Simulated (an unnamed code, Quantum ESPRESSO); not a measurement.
## LiO2 (Fm-3m): phonons by level of theory

Aim: how far do the phonons of LiO2 (Fm-3m) hang on the functional and the potentials?

Method: DFT PBE, scalar-relativistic, plane waves, GBRV ultrasoft pseudopotentials, in Quantum ESPRESSO 7.5.

**1. The structure**

The structure is cubic, space group Fm-3m (No. 225). Conventional cell: a = 4.689 Å, b = 4.689 Å, c = 4.689 Å, α = 90.00°, β = 90.00°, γ = 90.00°. Nearest to Li lie 8 O at 2.03 Å. O has 4 Li at 2.03 Å nearest. Farther neighbours and most contacts between anions are not listed.

Structure file:

```cif
data_structure
_symmetry_space_group_name_H-M 'Fm-3m'
_symmetry_Int_Tables_number 225
_cell_length_a 4.6890
_cell_length_b 4.6890
_cell_length_c 4.6890
_cell_angle_alpha 90.000
_cell_angle_beta 90.000
_cell_angle_gamma 90.000
_cell_volume 103.10
loop_
_atom_site_label
_atom_site_type_symbol
_atom_site_symmetry_multiplicity
_atom_site_Wyckoff_symbol
_atom_site_fract_x
_atom_site_fract_y
_atom_site_fract_z
_atom_site_occupancy
Li1 Li 4 a 0.00000 0.00000 0.00000 1
O1 O 8 c 0.75000 0.25000 0.75000 1
```

**2. A probe with smearing**

A cheap run with smearing and empty bands tells whether the crystal has a gap, which decides between fixed occupations and smearing later on.

Input file probe.in:

```
 &control
    calculation='scf',
    prefix='x',
    outdir='./tmp',
    pseudo_dir='./pseudo',
    tprnfor=.true.,
    tstress=.true.,
    verbosity='high',
 /
 &system
    ibrav=0,
    nat=3,
    ntyp=2,
    ecutwfc=45.0,
    ecutrho=270.0,
    occupations='smearing',
    smearing='gaussian',
    degauss=0.01,
 /
 &electrons
    conv_thr=1.0d-07,
    mixing_beta=0.7,
    electron_maxstep=100,
 /
ATOMIC_SPECIES
 Li      6.9400  Li.upf
 O      15.9990  O.upf
CELL_PARAMETERS angstrom
    -2.344500000    0.000000000    2.344500000
     0.000000000    2.344500000    2.344500000
    -2.344500000    2.344500000    0.000000000
ATOMIC_POSITIONS crystal
 Li     0.000000000   0.000000000   0.000000000
 O      0.750000000   0.750000000   0.750000000
 O      0.250000000   0.250000000   0.250000000
K_POINTS automatic
 6 6 6 0 0 0
```

Command:

```bash
$ OMP_NUM_THREADS=1 mpirun -n 8 pw.x -nk 8 -in probe.in > probe.out
```

The log of the run:

```text
[banners, grids, parts of the stress and lines that vanish by symmetry left out]
Program PWSCF v.7.5
     Message from routine setup:
     using ibrav=0 with symmetry is DISCOURAGED, use correct ibrav instead
[...]
kinetic-energy cutoff     =      45.0000  Ry
     charge density cutoff     =     270.0000  Ry
     scf convergence threshold =      1.0E-07
[...]
Exchange-correlation= SLA  PW   PBE  PBE
                           (   1   4   3   4   0   0   0)
[...]
48 Sym. Ops., with inversion, found
[...]
(     0          1          0      )
                  (     0          0          1      )
[...]
(  0.0000000  1.0000000  0.0000000 )
                  ( -0.0000000 -0.0000000  1.0000000 )
[...]
(     1          0         -1      )
                  (     0          0         -1      )
[...]
(     0          1         -1      )
                  (     0          1          0      )
[...]
( -1.0000000  0.0000000  0.0000000 )
                  (  0.0000000  1.0000000 -0.0000000 )
[...]
number of k points=    16  Gaussian smearing, width (Ry)=  0.0100
[...]
End of self-consistent calculation
[...]
the Fermi energy is     2.7894 ev
!    total energy              =     -78.77182467 Ry
[...]
convergence has been achieved in   6 iterations
[...]
atom    1 type  1   force =     0.00000000    0.00000000    0.00000000
     atom    2 type  2   force =    -0.00000000   -0.00000000   -0.00000000
     atom    3 type  2   force =     0.00000000    0.00000000    0.00000000
[...]
Total force =     0.000000     Total SCF correction =     0.000000
[...]
total   stress  (Ry/bohr**3)                   (kbar)     P=      -29.31
[...]
XML data file, charge density, pseudopotentials, collected wavefunctions

   JOB DONE.
```

Elapsed: 1.4 s, on 8 MPI ranks of Arm Neoverse V2, shared host.

Numbers from this step:

* volume per atom: 8.591 Å³
* pressure: -2.931 GPa
* gap on the k-mesh: 0 eV

No gap opens on this mesh, so smearing is kept; the start stands at -2.9 GPa.

**3. Relaxation**

Frequencies change by per cents with a per cent of volume, so the structure is first brought to rest at this level of theory.

Input file relax.in:

```
 &control
    calculation='vc-relax',
    prefix='x',
    outdir='./tmp',
    pseudo_dir='./pseudo',
    tprnfor=.true.,
    tstress=.true.,
    forc_conv_thr=2.0d-05,
    etot_conv_thr=1.0d-07,
    nstep=40,
 /
 &system
    ibrav=0,
    nat=3,
    ntyp=2,
    ecutwfc=45.0,
    ecutrho=270.0,
    occupations='smearing',
    smearing='mv',
    degauss=0.02,
 /
 &electrons
    conv_thr=1.0d-11,
    mixing_beta=0.7,
    electron_maxstep=100,
 /
 &ions
 /
 &cell
    press_conv_thr=0.1,
 /
ATOMIC_SPECIES
 Li      6.9400  Li.upf
 O      15.9990  O.upf
CELL_PARAMETERS angstrom
    -2.344500000    0.000000000    2.344500000
     0.000000000    2.344500000    2.344500000
    -2.344500000    2.344500000    0.000000000
ATOMIC_POSITIONS crystal
 Li     0.000000000   0.000000000   0.000000000
 O      0.750000000   0.750000000   0.750000000
 O      0.250000000   0.250000000   0.250000000
K_POINTS automatic
 12 12 12 0 0 0
```

Command:

```bash
$ OMP_NUM_THREADS=1 mpirun -n 8 pw.x -nk 8 -in relax.in > relax.out
```

The log of the run:

```text
[banners, grids, parts of the stress and lines that vanish by symmetry left out]
[banner, memory and clock lines left out]
Program PWSCF v.7.5

[...]
kinetic-energy cutoff     =      45.0000  Ry
     charge density cutoff     =     270.0000  Ry
     scf convergence threshold =      1.0E-11
[...]
energy convergence thresh.=      1.0E-07
     force convergence thresh. =      2.0E-05
     press convergence thresh. =      1.0E-01
     Exchange-correlation= SLA  PW   PBE  PBE
                           (   1   4   3   4   0   0   0)
[...]
48 Sym. Ops., with inversion, found
[...]
number of k points=    72  Marzari-Vanderbilt smearing, width (Ry)=  0.0200
[...]
c_bands:  1 eigenvalues not converged
[...]
End of self-consistent calculation
[...]
the Fermi energy is     2.7848 ev
!    total energy              =     -78.77120516 Ry
[...]
convergence has been achieved in   9 iterations
[...]
atom    1 type  1   force =     0.00000000    0.00000000   -0.00000000
     atom    2 type  2   force =     0.00000000   -0.00000000    0.00000000
     atom    3 type  2   force =     0.00000000    0.00000000    0.00000000
     Total force =     0.000000     Total SCF correction =     0.000000
[...]
total   stress  (Ry/bohr**3)                   (kbar)     P=      -28.63
[...]
number of bfgs steps    =   0
[...]
CELL_PARAMETERS (angstrom)
[...]
ATOMIC_POSITIONS (crystal)
Li              -0.0000000000       -0.0000000000        0.0000000000
O                0.7500000000        0.7500000000        0.7500000000
O                0.2500000000        0.2500000000        0.2500000000
[...]
New effective cutoffs (rho, wfc):  272.15   45.43
[...]
End of self-consistent calculation
[...]
the Fermi energy is     2.9483 ev
!    total energy              =     -78.77159518 Ry
[...]
convergence has been achieved in   6 iterations
[...]
atom    1 type  1   force =     0.00000000    0.00000000    0.00000000
     atom    2 type  2   force =     0.00000000    0.00000000   -0.00000000
     atom    3 type  2   force =    -0.00000000   -0.00000000    0.00000000
     Total force =     0.000000     Total SCF correction =     0.000000
[...]
total   stress  (Ry/bohr**3)                   (kbar)     P=      -16.62
[...]
number of bfgs steps    =   1
[...]
CELL_PARAMETERS (angstrom)
[...]
ATOMIC_POSITIONS (crystal)
Li              -0.0000000000       -0.0000000000        0.0000000000
[...]
New effective cutoffs (rho, wfc):  275.78   46.04
[...]
End of self-consistent calculation
[...]
the Fermi energy is     3.1750 ev
!    total energy              =     -78.77177720 Ry
[...]
convergence has been achieved in   8 iterations
[...]
atom    1 type  1   force =     0.00000000    0.00000000   -0.00000000
     atom    2 type  2   force =     0.00000000    0.00000000    0.00000000
     atom    3 type  2   force =     0.00000000    0.00000000    0.00000000
     Total force =     0.000000     Total SCF correction =     0.000000
[...]
total   stress  (Ry/bohr**3)                   (kbar)     P=        1.09
[...]
number of bfgs steps    =   2
[...]
CELL_PARAMETERS (angstrom)
[...]
ATOMIC_POSITIONS (crystal)
[...]
New effective cutoffs (rho, wfc):  275.56   46.00
[...]
End of self-consistent calculation
[...]
the Fermi energy is     3.1610 ev
!    total energy              =     -78.77177793 Ry
[...]
convergence has been achieved in   6 iterations
[...]
atom    1 type  1   force =    -0.00000000    0.00000000   -0.00000000
     atom    2 type  2   force =    -0.00000000    0.00000000    0.00000000
     atom    3 type  2   force =     0.00000000   -0.00000000    0.00000000
     Total force =     0.000000     Total SCF correction =     0.000000
[...]
total   stress  (Ry/bohr**3)                   (kbar)     P=       -0.04
[...]
number of bfgs steps    =   3
[...]
small trust_radius: resetting bfgs history
[...]
CELL_PARAMETERS (angstrom)
[...]
ATOMIC_POSITIONS (crystal)
[...]
New effective cutoffs (rho, wfc):  275.56   46.00
[...]
End of self-consistent calculation
[...]
the Fermi energy is     3.1612 ev
!    total energy              =     -78.77177793 Ry
[...]
convergence has been achieved in   3 iterations
[...]
atom    1 type  1   force =    -0.00000000    0.00000000   -0.00000000
     atom    2 type  2   force =    -0.00000000    0.00000000    0.00000000
     atom    3 type  2   force =     0.00000000   -0.00000000    0.00000000
     Total force =     0.000000     Total SCF correction =     0.000000
[...]
total   stress  (Ry/bohr**3)                   (kbar)     P=       -0.02
[...]
bfgs converged in   5 scf cycles and   4 bfgs steps
[...]
End of BFGS Geometry Optimization
     Final enthalpy           =     -78.7717779313 Ry
     File ./tmp/x.bfgs deleted, as requested
[...]
CELL_PARAMETERS (angstrom)
[...]
ATOMIC_POSITIONS (crystal)
[...]
O                0.7500000000        0.7500000000        0.7500000000
O                0.2500000000        0.2500000000        0.2500000000
[...]
Final scf calculation at the relaxed structure.
[...]
kinetic-energy cutoff     =      45.0000  Ry
     charge density cutoff     =     270.0000  Ry
     scf convergence threshold =      1.0E-13
[...]
press convergence thresh. =      1.0E-01
     Exchange-correlation= SLA  PW   PBE  PBE
                           (   1   4   3   4   0   0   0)
[...]
48 Sym. Ops., with inversion, found
[...]
number of k points=    72  Marzari-Vanderbilt smearing, width (Ry)=  0.0200
[...]
c_bands:  1 eigenvalues not converged
     c_bands:  1 eigenvalues not converged
[...]
End of self-consistent calculation
[...]
the Fermi energy is     3.1613 ev
!    total energy              =     -78.77171804 Ry
[...]
convergence has been achieved in   9 iterations
[...]
atom    1 type  1   force =    -0.00000000   -0.00000000    0.00000000
     atom    2 type  2   force =    -0.00000000    0.00000000   -0.00000000
     atom    3 type  2   force =     0.00000000    0.00000000    0.00000000
     Total force =     0.000000     Total SCF correction =     0.000000
[...]
total   stress  (Ry/bohr**3)                   (kbar)     P=        0.50
[...]
XML data file, charge density, pseudopotentials, collected wavefunctions
```

It took 11 s on 8 MPI ranks; 86 s of CPU time.

Step by step:

```csv
step,energy less that of the first step (eV),largest force (eV/Å),pressure (GPa),volume (Å³)
1,0.0000,0.0000,-2.86,25.77
2,-0.0053,0.0000,-1.66,25.40
3,-0.0078,0.0000,0.11,24.90
4,-0.0078,0.0000,0.00,24.93
5,-0.0078,0.0000,0.00,24.93
6,-0.0070,0.0000,0.05,24.93
```

```csv
"conventional cell, symmetrised",before,after,change
a (Å),4.689,4.637,-1.1 %
b (Å),4.689,4.637,-1.1 %
c (Å),4.689,4.637,-1.1 %
volume (Å³/atom),8.59,8.31,-3.3 %
```

The relaxed structure:

```
CELL_PARAMETERS angstrom
-2.31859 0.00000 2.31859
0.00000 2.31859 2.31859
-2.31859 2.31859 0.00000
ATOMIC_POSITIONS crystal
Li 0.00000 0.00000 0.00000
O 0.75000 0.75000 0.75000
O 0.25000 0.25000 0.25000
```

The last row of the table of steps is pw.x's closing run on a basis chosen anew for the final cell, so its energy can jump.

This step gave:

* volume per atom: 8.310 Å³
* pressure: 0.05000 GPa

The volume changes by -3.3 % from the cell with which this run began.

**4. Ground state**

The response is built on this ground state, so it is converged far tighter than an energy would need. Smearing stays on, as the first look found no gap above 0.3 eV.

Input file scf.in:

```
 &control
    calculation='scf',
    prefix='x',
    outdir='./tmp',
    pseudo_dir='./pseudo',
    tprnfor=.true.,
    tstress=.true.,
 /
 &system
    ibrav=0,
    nat=3,
    ntyp=2,
    ecutwfc=45.0,
    ecutrho=270.0,
    occupations='smearing',
    smearing='mv',
    degauss=0.02,
 /
 &electrons
    conv_thr=1.0d-12,
    mixing_beta=0.7,
    electron_maxstep=100,
 /
ATOMIC_SPECIES
 Li      6.9400  Li.upf
 O      15.9990  O.upf
CELL_PARAMETERS angstrom
    -2.318592302    0.000000000    2.318592302
     0.000000000    2.318592302    2.318592302
    -2.318592302    2.318592302    0.000000000
ATOMIC_POSITIONS crystal
 Li     0.000000000   0.000000000   0.000000000
 O      0.750000000   0.750000000   0.750000000
 O      0.250000000   0.250000000   0.250000000
K_POINTS automatic
 12 12 12 0 0 0
```

Command:

```bash
$ OMP_NUM_THREADS=1 mpirun -n 8 pw.x -nk 8 -in scf.in > scf.out
```

The log of the run:

```text
[banners, grids, parts of the stress and lines that vanish by symmetry left out]
[banner, memory and clock lines left out]
Program PWSCF v.7.5

[...]
kinetic-energy cutoff     =      45.0000  Ry
     charge density cutoff     =     270.0000  Ry
     scf convergence threshold =      1.0E-12
[...]
Exchange-correlation= SLA  PW   PBE  PBE
                           (   1   4   3   4   0   0   0)
[...]
48 Sym. Ops., with inversion, found
[...]
number of k points=    72  Marzari-Vanderbilt smearing, width (Ry)=  0.0200
[...]
End of self-consistent calculation
[...]
the Fermi energy is     3.1613 ev
!    total energy              =     -78.77171804 Ry
[...]
convergence has been achieved in   9 iterations
[...]
atom    1 type  1   force =     0.00000000    0.00000000    0.00000000
     atom    2 type  2   force =    -0.00000000   -0.00000000    0.00000000
     atom    3 type  2   force =     0.00000000    0.00000000   -0.00000000
     Total force =     0.000000     Total SCF correction =     0.000000
[...]
total   stress  (Ry/bohr**3)                   (kbar)     P=        0.50
[...]
XML data file, charge density, pseudopotentials, collected wavefunctions
```

Wall time 3 s (8 MPI ranks); 24 s of CPU time.

The cell stands at 0.050 GPa, close enough for phonons.

[end of part 1 of 3]

[Host names and launcher messages were left out of these logs when they were recorded.]

[Logs are printed without paths, hosts, clocks, repeated set-up lines and the standing remarks that a program may print on its own settings, such as how far it seeks lower states.]

[Hosts, paths, dates, database ids (printed as entryN), source tags and the programs' standing remarks are cut or masked in the printed files.]
